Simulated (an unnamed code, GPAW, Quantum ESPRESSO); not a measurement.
# Bilayer T-SnS2: surface electronic structure

Aim: the bands that angle-resolved photoemission would see on bilayer T-SnS2, and the vacuum level. Spin–orbit coupling is left out of the bands unless a step names it.

Method: DFT, LDA, plane-wave PAW, default files, scalar-relativistic, in the first sound run; inputs show where later runs differ, in the unnamed code, Quantum ESPRESSO 7.5 and GPAW 26.7.0.

The database entry behind the starting cell differs from later determinations by our own check (c about 0.5 % short), so it need not match the best structure at ambient conditions.

### Step 1. Set-up

The structure is trigonal, space group P-3m1 (No. 164). The conventional cell has a = 3.639 Å, b = 3.639 Å, c = 5.868 Å, α = 90.00°, β = 90.00°, γ = 120.00°. Nearest to Sn lie 6 S at 2.56 Å. Nearest to S lie 3 Sn at 2.56 Å. Farther neighbours and most contacts between anions are not listed.

### Step 2. The crystal that the slab is cut from

The crystal itself, as given and without relaxation, is the reference for what the surface changes.

File input.yaml:

```yaml
crystal:
  lattice:
    - [3.639, 0.0, 0.0]
    - [-1.8195, 3.1514664444, 0.0]
    - [0.0, 0.0, 5.868]
  atoms:
    - { symbol: Sn, position: [0.0, 0.0, 0.0] }
    - { symbol: S, position: [0.6666666667, 0.3333333333, 0.75] }
    - { symbol: S, position: [0.3333333333, 0.6666666667, 0.25] }
kpoints:
  mp_grid: { grid: [12, 12, 6] }
scf:
  occupations: { method: fermi_dirac, width: 0.02 }
  n_extra_bands: 12
hamiltonian:
  xc: lda
  pseudopotentials: { kind: paw }
output:
  forces: true
  stress: true
  efg: { contact_densities: true }
  dos:
    projected: true
    de: 0.05
    e_range: [-30, 12]
    nscf_kmesh: { grid: [12, 12, 8] }
```

On the command line:

```
$ dft run input.yaml --threads 4 --pin off --max-ram 12288MiB --backend cpu --events-out ev --progress --plain --runs-dir out
```

Numbers of over 12 decimals in the logs are rounded to 6 here.

The program printed:

```text
scf.n_extra_bands = 12 over 13 filled bands (N_el = 26.0): the run solves 25 bands
Sn: output.efg is read without spin–orbit coupling, which moves field gradients at and beside such atoms by some per cent and up to a factor of two; PAW files take it under magnetization.noncollinear and magnetization.spin_orbit
Engine: dft, aarch64-unknown-linux-gnu
Pseudopotentials: kind: paw
Pseudopotential: Sn, paw, valence charge 14, recommended cutoff 420 eV (normal), Sn.paw
Pseudopotential: S, paw, valence charge 6, recommended cutoff 420 eV (normal), S.paw
Functional definition: SPW92
  exchange = slater_x
  correlation = pw_c
Crystal: 3 atoms, lattice volume = 67.295 Å³
Basis set: ecut = 420 eV, 1315 PW (Γ)
Bands: 25, of which v1, the nominal top of the filled ones, is band 13 counted from 1 (12 counted from 0)
Symmetry: 12 space group operations
Space group: P-3m1 (ITA 164), of the structure as read, at distance tolerance 4.1e-5 Å
k-points: 100 of 864
Non-local potential: Sn, projectors of the file, l = 0: 2, l = 1: 2, l = 2: 2, l = 3: 2
Non-local potential: S, projectors of the file, l = 0: 2, l = 1: 2, l = 2: 2
PAW form: soft (Blöchl's): semilocal exchange-correlation on the pseudo side does not see the compensation charge
PAW frozen core: Sn, regenerated for the run's functional, and the local potential with it (the file was generated under x = pbe(κ = 0.804, μ = 0.219515), c = pbe(β = 0.066725))
PAW frozen core: S, regenerated for the run's functional, and the local potential with it (the file was generated under x = pbe(κ = 0.804, μ = 0.219515), c = pbe(β = 0.066725))
PAW one-centre angular grid: Sn, 590 points (default); XC on 64 Gauss nodes
PAW one-centre angular grid: S, 110 points (default); XC on 64 Gauss nodes
Initial density: superposition of atomic densities (neutral atoms: chi_scale 0, normalization atom), corrected by the library's trained network
Initial wavefunctions: pseudopotential atomic-orbital guess
Functional: x = slater, c = lda
SCF iter   1: F=—  HF=-7619.809519 eV  |F-HF|=—  |Δ(HF+E_count)|=         —  Δρ=7.41e-3  dr2=3.94e-2  ethr=1.77e-3  ⟨swp⟩=6.3  Hψ=14003  notcnv=0  defer=39
preconditioner: auto → Resta (q_TF=auto, 2.328 Å⁻¹)  ε∞=2.3  [insulator: Δε(μ)=1.178 eV  Ē_g=20.164 eV  σ=0.020 eV  W_gap=1.00  n_scr=22 (ndim 8)  ℏωp=23.1 eV  f_vac=0.022  D(μ)=0.00/eV (n_scr^D=0)  ε∞_Penn≈2.3]
SCF iter   2: F=—  HF=-7619.797071 eV  |F-HF|=—  |Δ(HF+E_count)|=   1.24e-2  Δρ=3.36e-3  dr2=4.33e-3  ethr=1.52e-4  ⟨swp⟩=2.0  Hψ=3855  notcnv=0  defer=643
SCF iter   3: F=—  HF=-7619.795641 eV  |F-HF|=—  |Δ(HF+E_count)|=   1.43e-3  Δρ=8.54e-4  dr2=4.31e-4  ethr=1.67e-5  ⟨swp⟩=2.0  Hψ=3702  notcnv=0  defer=644
SCF iter   4: F=—  HF=-7619.795538 eV  |F-HF|=—  |Δ(HF+E_count)|=   1.03e-4  Δρ=2.64e-4  dr2=3.64e-5  ethr=1.66e-6  ⟨swp⟩=2.0  Hψ=2972  notcnv=0  defer=644
SCF iter   5: F=—  HF=-7619.795538 eV  |F-HF|=—  |Δ(HF+E_count)|=   3.46e-7  Δρ=3.30e-5  dr2=8.64e-7  ethr=1.40e-7  ⟨swp⟩=2.1  Hψ=3128  notcnv=0  defer=644
SCF iter   6: F=—  HF=-7619.795538 eV  |F-HF|=—  |Δ(HF+E_count)|=   1.35e-7  Δρ=1.23e-5  dr2=1.02e-7  ethr=3.85e-10  ⟨swp⟩=10.3  Hψ=14805  notcnv=0
SCF iter   7: F=-7619.795538 eV  HF=-7619.795538 eV  |F-HF|=2.88e-9  |Δ(HF+E_count)|=   2.40e-8  Δρ=2.41e-6  dr2=5.65e-9  ethr=3.85e-10  ⟨swp⟩=4.2  Hψ=6589  notcnv=0
SCF 1 converged in 7 iterations: F = -7619.795538 eV  dr2 = 5.65e-9
  greatest PAW one-centre occupation: 0.994 electrons in one spin orbital (limit 2), on the Sn atom at site 0 (counted from 0), in its partial waves of l = 2
NSCF: frozen V_eff on 131 k-points
SCF converged after 7 iterations
Free energy (F): -7619.795538 eV
Harris-Foulkes:  -7619.795538 eV  (|F-HF|=2.88e-9)
Internal energy: -7619.795538 eV  (E = F + TS)
E sigma→0 (E₀):  -7619.795538 eV
Fermi energy:    7.057994 eV
--- Per-component energies (eV) ---
  E_band       = -121.869273
  E_kinetic    = 402.842348
  E_local      = -1587.378898  (includes V_loc(G=0)·N_el)
  E_nonlocal   = 33.323792
  E_hartree    = 838.505514
  E_xc         = -569.776523
  E_vxc        = -272.347230  (∫ρ·V_xc dr)
  E_paw        = -5138.385163  (= ΣΔE_a)
  E_vpaw       = -375.320190  (= ΣTr[D̂ρ^β])
  E_aug_tail   = 0.000002  (compensation charges beyond the density's cutoff)
  E_ewald      = -1599.657904
  E_core_change = 0.731293  (= ΣΔE_core)
  E_smearing   = -0.000000  (= −TS)
  E_closure    = 0.000000  (closes the sum)
  Σ components = -7619.795538   (vs F -7619.795538, Δ=0.00e0)
--- Forces (eV/Å), atoms counted from 1 ---
  atom   1  Sn     0.00000000    -0.00000000     0.00000000
  atom   2  S      0.00000000    -0.00000000    -0.00357236
  atom   3  S      0.00000000     0.00000000     0.00357236
  max |Σ_I F_I| component: 1.85e-17 eV/Å
--- Stress (GPa, compression-positive) ---
       -0.676184       0.000000       0.000000
        0.000000      -0.676184       0.000000
        0.000000       0.000000      -0.701355
  P = ⅓ Tr σ = -0.6846 GPa (-6.846 kbar)
--- PAW observables at the nuclei: V_zz in 10²¹ V/m², potentials from the cell's mean, atoms counted from 1 ---
  atom   1  Sn V_zz =    +0.862975   η = 0.0000   by run symmetry: allowed
            electrostatic potential = -8169.510814 V   contact ρ = 1231388.576444 e/Å³
  atom   2  S  V_zz =    -4.600577   η = 0.0000   by run symmetry: allowed
            electrostatic potential = -1634.431964 V   contact ρ = 19608.729754 e/Å³
  atom   3  S  V_zz =    -4.600577   η = 0.0000   by run symmetry: allowed
            electrostatic potential = -1634.431964 V   contact ρ = 19608.729754 e/Å³
--- Band table (eV; the first three rows and the last of 100) ---
  k-point 0: bands = [... 9 lower, 5.7539, 6.0557, 6.0557, 6.4331, 8.1550, 9.8688, 11.6993, 11.6993, ... 8 higher]
  k-point 1: bands = [... 9 lower, 5.7258, 5.8474, 6.0976, 6.0976, 8.5913, 9.8918, 11.6291, 11.6291, ... 8 higher]
  k-point 2: bands = [... 9 lower, 5.6831, 5.6831, 6.1680, 6.1680, 9.1591, 9.9331, 11.4953, 11.4953, ... 8 higher]
  k-point 99: bands = [... 9 lower, 2.2494, 2.7300, 6.0714, 6.0714, 9.3821, 11.5982, 11.5982, 13.3309, ... 8 higher]
```

Run time: 4.9 s. Hardware: 4 threads of Arm Neoverse V2, shared host; peak memory 0.46 GiB.

The column dr2 measures how far the density is from self-consistency, as an energy; F and HF (Harris–Foulkes) agree once it is small.

This step gave:

| Quantity | Value |
| --- | --- |
| free energy | -7619.7955 eV |
| Fermi energy | 7.058 eV |
| symmetry operations | 12 |
| pressure | -0.6846 GPa |
| gap on the k-mesh | 1.230 eV |
| zero of energy | valence-band maximum |
| share of occupied states in no projected shell | 0.0055 of the occupied states in the window |

Maxima picked by a test of local sharpness, so broad peaks and shoulders can be missing; peaks within 0.45 eV of a curve's cut are left out. Valence peaks, by row:

```csv
photon energy (eV),binding energy (eV),height (% of the maximum within 13 eV),main shell,its share (%)
21.2,6.98,9.669,S 3p,97.83
21.2,5.73,7.637,S 3p,96.41
21.2,4.23,28.8,S 3p,78.49
21.2,2.58,49.48,S 3p,86.03
21.2,0.4802,100,S 3p,99.13
60,20.88,2503,Sn 4d,99.97
60,11.33,55.54,S 3s,66.16
60,6.98,19.51,S 3p,42.84
60,5.73,16.26,S 3p,40
60,4.23,27.36,S 3p,72.95
60,2.58,45.16,S 3p,83.23
60,0.4802,100,S 3p,87.51
1487,20.88,1113,Sn 4d,99.88
1487,11.33,100,S 3s,85.11
1487,6.98,32.91,Sn 5s,55.18
1487,5.78,24.92,S 3s,40.28
1487,4.23,28.63,S 3p,44.85
1487,2.58,41.32,S 3p,58.53
1487,0.4802,64.84,S 3p,86.83
8048,20.88,331.6,Sn 4d,99.64
8048,11.33,100,S 3s,85.9
8048,6.98,55.77,Sn 5s,83.63
8048,4.28,21.74,Sn 5p,56.55
8048,2.63,26.27,Sn 5p,52.39
8048,0.5302,18.03,S 3p,63.57
```

The spectra weight each projected shell by its atomic cross section (Dirac–Hartree–Slater) and angular factor, for unpolarised light with the analyser at 60° from the beam. Broadening, on top of any smearing of the DOS itself: a Gaussian of 0.3 eV and a Lorentzian of 0.05 eV plus 0.05 times the binding energy (full widths), Fermi edge at 20 K. Curves are cut 10 eV under the photon energy, above any shell that the free atom's threshold puts out of reach, or at the lower edge of the window: 10.2 eV at 21.2 eV, 22.5 eV at 60 eV, 22.5 eV at 1486.7 eV and 22.5 eV at 8047.8 eV. Dipole terms alone, which is rough above 3 keV; no background, satellites or final-state effects.

Share of each shell in the spectrum's area (%), by photon energy:

```csv
shell,21.2 eV,60 eV,1486.7 eV,8047.8 eV
Sn 5s,0.1,0.2,1.8,11.3
Sn 5p,8.5,0.1,1.8,5.9
Sn 4d,0.0,93.8,82.8,59.6
S 3s,0.0,1.8,8.4,20.5
S 3p,91.4,4.1,5.3,2.7
```

Cross sections used, in Mb an electron:

```csv
shell,21.2 eV,60 eV,1486.7 eV,8047.8 eV
Sn 5s,0.0091,0.050,6.1e-4,2.4e-5
Sn 5p,0.64,0.028,3.7e-4,7.9e-6
Sn 4d,-,4.0,0.0037,1.7e-5
S 3s,-,0.19,9.8e-4,1.5e-5
S 3p,1.1,0.18,2.5e-4,8.4e-7
```

### Step 3. Relaxing the atoms

System of this step: SnS2. The cell holds 6 atoms: 4 S and 2 Sn. Its edges and angles: a = 3.639 Å, b = 3.639 Å, c = 23.802 Å, α = 90.0°, β = 90.0°, γ = 120.0°. It derives from SnS2. How the cell was made: sheets cut from a layered crystal; 2 sheets. Regions: L1, 1 atom (1 S); L2, 1 atom (1 Sn); L3, 1 atom (1 S); rest, 3 atoms (2 S and 1 Sn). Vacuum lies along c.

Levels and vacuum steps follow bond lengths, so the atoms are relaxed first. A dispersion term is on, which sets the spacing of the sheets. Its parameters are those fitted for PBE, a rough choice beside LDA, which binds strongly by itself.

File input.yaml:

```yaml
crystal:
  lattice:
    - [3.639, 0.0, 0.0]
    - [-1.8195, 3.151466444, 0.0]
    - [0.0, 0.0, 23.802]
  atoms:
    - { symbol: S, position: [0.333333333, 0.666666667, 0.684900429] }
    - { symbol: Sn, position: [0.0, 0.0, 0.623266952] }
    - { symbol: S, position: [0.666666667, 0.333333333, 0.561633476] }
    - { symbol: S, position: [0.333333333, 0.666666667, 0.438366524] }
    - { symbol: Sn, position: [0.0, 0.0, 0.376733048] }
    - { symbol: S, position: [0.666666667, 0.333333333, 0.315099571] }
kpoints:
  mp_grid: { grid: [6, 6, 1] }
scf:
  occupations: { method: fermi_dirac, width: 0.02 }
  n_extra_bands: 8
hamiltonian:
  xc: lda
  pseudopotentials: { kind: paw }
  dispersion: d3bj
output:
  forces: true
  write_potential: true
  volumetric_format: []
relax:
  f_tol: 0.03
  max_steps: 45
```

The program printed:

```text
Warning: the engine holds no damping parameters fitted to this dispersion correction and functional, so the run takes those fitted to pbe (hamiltonian.dispersion, under Limitations)
[...]
Crystal: 6 atoms, lattice volume = 272.966 Å³
Basis set: ecut = 420 eV, 5239 PW (Γ)
Bands: 34, of which v1, the nominal top of the filled ones, is band 26 counted from 1 (25 counted from 0)
Symmetry: 12 space group operations
[...]
k-points: 7 of 36
[...]
SCF iter   1: F=—  HF=-15241.170416 eV  |F-HF|=—  |Δ(HF+E_count)|=         —  Δρ=5.38e-3  dr2=8.69e-2  ethr=1.77e-3  ⟨swp⟩=11.0  Hψ=1352  notcnv=0
[...]
SCF iter   6: F=-15241.146254 eV  HF=-15241.146255 eV  |F-HF|=4.07e-7  |Δ(HF+E_count)|=   1.99e-7  Δρ=2.23e-5  dr2=1.84e-6  ethr=4.33e-8  ⟨swp⟩=12.9  Hψ=2325  notcnv=0
SCF 1 converged in 6 iterations: F = -15241.146254 eV  dr2 = 1.84e-6
[...]
relax step   1: F+E_penalty+E_count = -15241.14625430 eV  Δ(F+E_penalty+E_count) = +0.000e0 eV  max|allowed force component| = 1.686e-1 eV/Å  Δτ_max = 0.0000 Å  (6 SCF iters, dr2 threshold 2.25e-5 eV, accepted)
[...]
iter 1 solved again at ethr=3.30e-4 eV; its pass at ethr=3.10e-3 eV (dr2=1.72e-1 eV) is discarded
[...]
SCF iter   6: F=-15241.218909 eV  HF=-15241.218910 eV  |F-HF|=9.31e-7  |Δ(HF+E_count)|=   5.28e-7  Δρ=1.54e-5  dr2=1.43e-6  ethr=3.42e-9  ⟨swp⟩=10.1  Hψ=2072  notcnv=0
SCF 2 converged in 6 iterations: F = -15241.218909 eV  dr2 = 1.43e-6
[...]
relax step   2: F+E_penalty+E_count = -15241.21890924 eV  Δ(F+E_penalty+E_count) = -7.265e-2 eV  max|allowed force component| = 8.059e-2 eV/Å  Δτ_max = 0.1917 Å  (6 SCF iters, dr2 threshold 1.78e-6 eV, accepted)
[...]
SCF iter   8: F=-15241.229046 eV  HF=-15241.229046 eV  |F-HF|=9.38e-9  |Δ(HF+E_count)|=   3.20e-8  Δρ=2.35e-6  dr2=1.59e-8  ethr=1.92e-10  ⟨swp⟩=10.9  Hψ=1870  notcnv=0
SCF 3 converged in 8 iterations: F = -15241.229046 eV  dr2 = 1.59e-8
relax step   3: F+E_penalty+E_count = -15241.22904631 eV  Δ(F+E_penalty+E_count) = -1.014e-2 eV  max|allowed force component| = 1.458e-1 eV/Å  Δτ_max = 0.1930 Å  (8 SCF iters, accepted)
[...]
relax step   4: F+E_penalty+E_count = -15241.23900677 eV  Δ(F+E_penalty+E_count) = -9.960e-3 eV  max|allowed force component| = 7.904e-3 eV/Å  Δτ_max = 0.0721 Å  (6 SCF iters, dr2 threshold 4.86e-6 eV, accepted)
[...]
SCF iter   2: F=-15241.239007 eV  HF=-15241.239007 eV  |F-HF|=2.71e-8  |Δ(HF+E_count)|=   3.56e-8  Δρ=8.12e-6  dr2=9.70e-8  ethr=1.92e-10  ⟨swp⟩=8.1  Hψ=1757  notcnv=0
SCF 5 converged in 2 iterations: F = -15241.239007 eV  dr2 = 9.70e-8
relax step   5: F+E_penalty+E_count = -15241.23900682 eV  Δ(F+E_penalty+E_count) = -5.066e-8 eV  max|allowed force component| = 7.764e-3 eV/Å  Δτ_max = 0.0000 Å  (2 SCF iters, accepted)
NSCF: frozen V_eff on 7 k-points
the band table was solved once a step of the walk had ended and its energy, with any forces and stress, was formed, with the checks that follow a solve (1281 applications of the Hamiltonian). They found nothing against the state; the energy, forces and stress were not computed again (output.eigenvalues in the input reference)
WARN: The output density's exchange-correlation potential varies sharply where the density is thin. Do not read a vacuum level from v_tot or v_xc, or from such a field of the output density. On a cell that repeats whose density bears no net charge and no dipole along the vacuum's axis use v_es (v_loc + v_h of the components); under efield.dipole_correction with no amplitude use v_es + v_field, which holds any externa [...]
SCF converged after 2 iterations
Free energy (F): -15241.239007 eV
[...]
Internal energy: -15241.239007 eV  (E = F + TS)
E sigma→0 (E₀):  -15241.239007 eV
Fermi energy:    0.517821 eV
[...]
--- Forces (eV/Å), atoms counted from 1 ---
  atom   1  S     -0.00000000    -0.00000000     0.00602586
  atom   2  Sn     0.00000000    -0.00000000    -0.00776389
  atom   3  S     -0.00000000     0.00000000     0.00186905
  atom   4  S      0.00000000    -0.00000000    -0.00186905
  atom   5  Sn    -0.00000000     0.00000000     0.00776389
  atom   6  S      0.00000000     0.00000000    -0.00602586
  max |Σ_I F_I| component: 1.85e-17 eV/Å
--- Band table (eV; the first three rows and the last of 7) ---
  k-point 0: bands = [... 22 lower, -0.6747, -0.4928, -0.4912, -0.4912, 1.7470, 2.6365, 3.1900, 3.2499, ... 4 higher]
  k-point 1: bands = [... 22 lower, -1.3495, -0.6510, -0.3399, -0.1995, 2.2550, 2.7129, 4.0575, 4.3446, ... 4 higher]
  k-point 2: bands = [... 22 lower, -1.1906, -0.8851, -0.6375, -0.4253, 1.4432, 1.8942, 4.3560, 4.3960, ... 4 higher]
  k-point 6: bands = [... 22 lower, -1.6694, -1.6694, -0.5465, -0.5465, 1.6765, 2.7559, 5.3484, 5.3484, ... 4 higher]
--- Relaxed structure (5 steps of the walk, 5 accepted, 0 SCFs on fresh bases) ---
  F+E_penalty+E_count = -15241.23900682 eV   max|allowed force component| = 7.764e-3 eV/Å
  atoms:
    - { symbol: S, position: [0.333333, 0.666667, 0.671650] }
    - { symbol: Sn, position: [-3.042780360006617e-18, 0, 0.610697] }
    - { symbol: S, position: [0.666667, 0.333333, 0.549592] }
    - { symbol: S, position: [0.333333, 0.666667, 0.450408] }
    - { symbol: Sn, position: [3.0427803600065867e-18, 0, 0.389303] }
    - { symbol: S, position: [0.666667, 0.333333, 0.328350] }
```

Run time: 4.8 s. Hardware: 4 threads; peak memory 0.57 GiB.

The steps of the relaxation:

```csv
step,energy less that of the first step (eV),largest force component (eV/Å)
1,0.0000,0.1686
2,-0.0727,0.0806
3,-0.0828,0.1458
4,-0.0928,0.0079
5,-0.0928,0.0078
```

The run keeps the 12 symmetry operations that it works with, so distortions that break them were not tested.

The atoms that moved most (Å):

```csv
atom,dx,dy,dz,length
S6,0.000,0.000,0.315,0.315
S1,0.000,0.000,-0.315,0.315
Sn5,0.000,0.000,0.299,0.299
Sn2,0.000,0.000,-0.299,0.299
S3,0.000,0.000,-0.287,0.287
S4,0.000,0.000,0.287,0.287
```

The relaxed structure:

```xyz
6
Lattice="3.6390 0.0000 0.0000 -1.8195 3.1515 0.0000 0.0000 0.0000 23.8020" Properties=species:S:1:pos:R:3
S     0.0000    2.1010   15.9866
Sn    0.0000    0.0000   14.5358
S     1.8195    1.0505   13.0814
S     0.0000    2.1010   10.7206
Sn    0.0000    0.0000    9.2662
S     1.8195    1.0505    7.8154
```

A gap read on the k-mesh alone can miss the band edges.

Numbers from this step:

```yaml
free_energy: -15241.2390 eV
fermi_energy: 0.5178 eV
gap_on_the_k_mesh: 1.304 eV
ionisation_potential_upper_face: 6.649 eV
upper_vacuum_level_less_the_lowest_empty_level_kohn_sham_affinity: 5.345 eV
ionisation_potential_lower_face: 6.649 eV
```

The relaxation ends 15 meV an atom lower, with a largest force component of 0.0078 eV/Å.

(Part 1 of 7 ends here.)

[Logs are printed without paths, hosts, clocks, repeated set-up lines and the standing remarks that a program may print on its own settings, such as how far it seeks lower states.]

[Hosts, paths, dates, database ids (printed as entryN), source tags and the programs' standing remarks are cut or masked in the printed files.]

[Maps of the electrostatic potential energy from the unnamed code leave out the sawtooth potential of an applied field or a dipole correction, so their vacuum need not be flat; work functions include it.]
